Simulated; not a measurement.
# SiC (Moissanite): convergence and level of theory in optics, part 2 of 2

Aim: to see which settings the spectrum of SiC (Moissanite) depends on, and what each costs.

DFT, PBE, plane-wave PAW, default files, scalar-relativistic, independent-particle optical response without local fields.

So far, electronic dielectric constant ε∞, mean over x, y and z (by symmetry where fewer were run): step 2 (spectrum) 7.29.

In doubt: masses and optical values from hybrid runs of this build are listed as unsure, which bears on optical spectra.

## Step 6: Functional r2SCAN

The geometry of step 2 again, with the functional and the cutoff changed.

One rung up from the GGA: a meta-GGA.

This step: DFT, r2SCAN, plane-wave PAW, default files, scalar-relativistic, independent-particle optical response without local fields.

input.yaml reads:

```yaml
crystal:
  lattice:
    - [3.076, 0.0, 0.0]
    - [-1.538, 2.663894142, 0.0]
    - [0.0, 0.0, 5.048]
  atoms:
    - { symbol: Si, position: [0.6666666667, 0.3333333333, 0.5] }
    - { symbol: Si, position: [0.3333333333, 0.6666666667, 0.0] }
    - { symbol: C, position: [0.6666666667, 0.3333333333, 0.885] }
    - { symbol: C, position: [0.3333333333, 0.6666666667, 0.385] }
kpoints:
  mp_grid: { grid: [8, 8, 5] }
scf:
  occupations: { method: fixed }
hamiltonian:
  xc: r2scan
  pseudopotentials: { kind: paw }
output:
  optics:
    e_range: [0, 20]
    de: 0.05
    sigma: 0.15
    nscf_kmesh: { grid: [12, 12, 5] }
    bands: { spectra_wanted_up_to: 20 }
```

Total energies of two functionals don't compare. The cutoff isn't typed and follows the default for these files.

Run with:

```sh
$ dft run input.yaml --threads 4 --pin off --max-ram 8192MiB --backend cpu --events-out ev --progress --plain --runs-dir out
```

Numbers of over 12 decimals in the logs are rounded to 6 here.

Log:

```text
[...]
Crystal: 4 atoms, lattice volume = 41.364 Å³
Basis set: ecut = 500 eV, 1099 PW (Γ), exchange–correlation on 96×96×160 points (64 copies of the dense FFT grid, shifted against one another)
Bands: 12, of which v1, the nominal top of the filled ones, is band 8 counted from 1 (7 counted from 0)
[...]
k-points: 30 of 320 (time reversal used)
[...]
SCF 1 converged in 9 iterations: F = -1782.613777 eV  dr2 = 1.41e-13
[...]
SCF converged after 9 iterations
Free energy (F): -1782.613777 eV
[...]
Fermi energy:    9.685155 eV
[...]
(head of the table of spectra)
# eps_inf(xx yy zz) = 6.457408 6.457408 6.951193
# eps_inf_bands = all
# eps_inf_summed_bands(xx yy zz) = 6.431823 6.431823 6.925880
# eps_inf_completed(xx yy zz) = 6.457408 6.457408 6.951193
# k_sum = mesh_cells
# eps2_relative_error = 0.0005
# eps_inf_relative_error = 0.0038
# f_sum_n_eff(xx yy zz) = 14.300183 14.300183 14.216168 of n_electrons = 16.000000
# f_sum_n_eff_momentum_only(xx yy zz) = 15.023422 15.023422 15.037225
# n_bands = 31
# n_bands_set_by = photon_energy
# valid_up_to_ev = 28.634862
# evaluated_top_ev = 49.200000
# all_electron_strengths = true
# band_completion = completed
# lanczos_steps = 7
# wanted_up_to_ev = 20.000000
# change_inside_cells = 0.0006 (estimated)
```

Elapsed: 20 s, on 4 threads of Arm Neoverse V2, shared host; peak memory 0.85 GiB; 76 s of CPU time.

This step gave:

```
electronic dielectric constant ε∞, mean over x, y and z (by symmetry where fewer were run) : 6.622
absorption onset, first axis (α over 10⁴ cm⁻¹, or the direct gap if that lies higher)      : 5.142 eV
main peak of Im epsilon, first axis                                                        : 7.039 eV
least direct gap on the mesh                                                               : 4.582 eV
spectra valid up to                                                                        : 28.63 eV
electrons in the f-sum                                                                     : 14.30
```

The runs together, line E ∥ x or y. The Im ε, E ∥ x or y by photon energy; read off at these points:

```tsv
photon energy (eV)	base run	functional r2SCAN
4.0	0	0
4.5	0.0201	0
5.0	1.47	0.0182
5.5	4.25	1.36
6.0	14.7	3.75
6.5	21.6	12.1
7.0	18.7	19.7
7.5	12.2	17.8
8.0	13.1	11.3
8.5	11.7	12.1
9.0	9.99	12.0
9.5	7.83	9.94
10.0	6.01	8.36
10.5	4.71	6.41
11.0	3.83	5.03
11.5	3.39	4.00
12.0	2.90	3.44
12.5	2.41	3.12
13.0	2.04	2.53
13.5	1.72	2.23
14.0	1.42	1.86
14.5	1.22	1.56
15.0	1.07	1.33
15.5	0.903	1.16
16.0	0.776	0.976
16.5	0.654	0.865
17.0	0.559	0.736
17.5	0.486	0.636
18.0	0.424	0.540
18.5	0.387	0.474
19.0	0.337	0.415
19.5	0.267	0.372
20.0	0.232	0.338
```

ε∞ goes from 7.29 to 6.62, the least direct gap goes from 4.08 to 4.58 eV, the onset goes from 4.65 to 5.14 eV and the main peak goes from 6.48 to 7.04 eV, at 1.4 times the base run's time.

## Step 7: Static response with local fields, r2SCAN

Perturbation theory gives the static response with local fields and the functional's kernel, and it needs no empty bands.

This step: DFT, r2SCAN, plane-wave PAW, default files, scalar-relativistic, static field response by perturbation theory with local fields.

Edit input.yaml of step 6 so:

```diff
@@ -17,8 +17,2 @@
   pseudopotentials: { kind: paw }
-output:
-  optics:
-    e_range: [0, 20]
-    de: 0.05
-    sigma: 0.15
-    nscf_kmesh: { grid: [12, 12, 5] }
-    bands: { spectra_wanted_up_to: 20 }
+dielectric: {}
```

Log:

```text
[...]
Crystal: 4 atoms, lattice volume = 41.364 Å³
Basis set: ecut = 500 eV, 1099 PW (Γ), exchange–correlation on 96×96×160 points (64 copies of the dense FFT grid, shifted against one another)
Bands: 12, of which v1, the nominal top of the filled ones, is band 8 counted from 1 (7 counted from 0)
[...]
k-points: 93 of 320 (irreducible under 2 space group operations, time reversal used)
[...]
SCF 1 converged in 8 iterations: F = -1782.613777 eV  dr2 = 8.20e-11
[...]
DFPT response loops at Γ: preconditioner auto → none (the input reference at scf.mixing.eps_inf says where Resta's filter doesn't serve); β = 0.50; Broyden in place of MSR1
[...]
Bands: 9, of which v1, the nominal top of the filled ones, is band 8 counted from 1 (7 counted from 0)
k-points: 60 of 384 (irreducible under 4 space group operations, time reversal used)
[...]
SCF 1 converged in 3 iterations: F = -1782.609756 eV  dr2 = 4.08e-8
[...]
SCF converged after 8 iterations
Free energy (F): -1782.613777 eV
[...]
Fermi energy:    9.685159 eV
[...]
ε∞ (high-frequency dielectric tensor):
[...]
solved inside a basis spanned on kpoints, on 8×8×6 k-points, its susceptibility summed on 16×16×8: ε∞ is read to err by 3.5e-2, Z* by 2.6e-2 e (field_mesh: kpoints solves on kpoints); Z* is corrected for what the basis lacks
```

Elapsed: 23 s, on 4 threads; peak memory 0.9 GiB; 90 s of CPU time.

Numbers from this step:

| Quantity | Value |
| --- | --- |
| electronic dielectric constant ε∞, mean over x, y and z (by symmetry where fewer were run) | 6.607 |

ε∞ with local fields:

```
6.43 0.00 0.00
0.00 6.43 0.00
0.00 0.00 6.96
```

Diagonal elements. Born, by row:

```tsv
atom	Z*xx (e)	Z*yy (e)	Z*zz (e)
Si1	2.689	2.689	2.923
Si2	2.689	2.689	2.923
C3	-2.689	-2.689	-2.923
C4	-2.689	-2.689	-2.923
```

The principal values of the ε∞ with local fields are 6.43, 6.43 and 6.96.

## Step 8: The ladder

Missteps, static runs and runs along another axis are left out of this table.

Times are for 4 threads of Arm Neoverse V2, shared host. The runs compared:

```tsv
no.	run	electronic dielectric constant ε∞, mean over x, y and z (by symmetry where fewer were run)	least direct gap on the mesh (eV)	time	memory (GiB)
1	spectrum	7.294	4.079	14 s	0.73
2	base functional on a coarse mesh, 7×7×4 (k not converged)	7.364	4.131	1.2 s	0.42
3	hybrid HSE06 (k not converged)	6.053	5.245	1.9 min	0.78
4	functional LDA	7.409	3.984	14 s	0.73
5	functional r2SCAN	6.622	4.582	20 s	0.85
```

## Step 9: What came out

- electronic dielectric constant ε∞, mean over x, y and z (by symmetry where fewer were run) (independent particles): 7.29
- absorption onset, first axis (α over 10⁴ cm⁻¹, or the direct gap if that lies higher): 4.65 eV
- main peak of Im epsilon, first axis: 6.48 eV
- electronic dielectric constant ε∞, mean over x, y and z (by symmetry where fewer were run) (static response with local fields, r2SCAN): 6.61

ε∞ moves most in “hybrid HSE06, against base functional on a coarse mesh, 7×7×4” (-18 %), “functional r2SCAN” (-9 %) and “functional LDA” (+2 %). The absorption coefficient passes 10⁴ cm⁻¹ only at 4.65 eV, 0.57 eV above the least direct gap: the lowest transitions are weak or forbidden for this polarisation, or few states take part. Across the runs of step 8 the electronic dielectric constant ε∞, mean over x, y and z (by symmetry where fewer were run) runs from 6.05 (hybrid HSE06 (k not converged)) to 7.41 (functional LDA), while the wall time spans a factor of 96. In the base spectrum excitons and phonon-assisted transitions are missing, and so are local fields; PBE gaps are as a rule too small, which pulls the onset down and ε∞ up. In the base run ε includes the program's bounded estimate of what the bands above those summed add.

[Logs are printed without paths, hosts, clocks, repeated set-up lines and the standing remarks that a program may print on its own settings, such as how far it seeks lower states.]

[Hosts, paths, dates, database ids (printed as entryN), source tags and the programs' standing remarks are cut or masked in the printed files.]
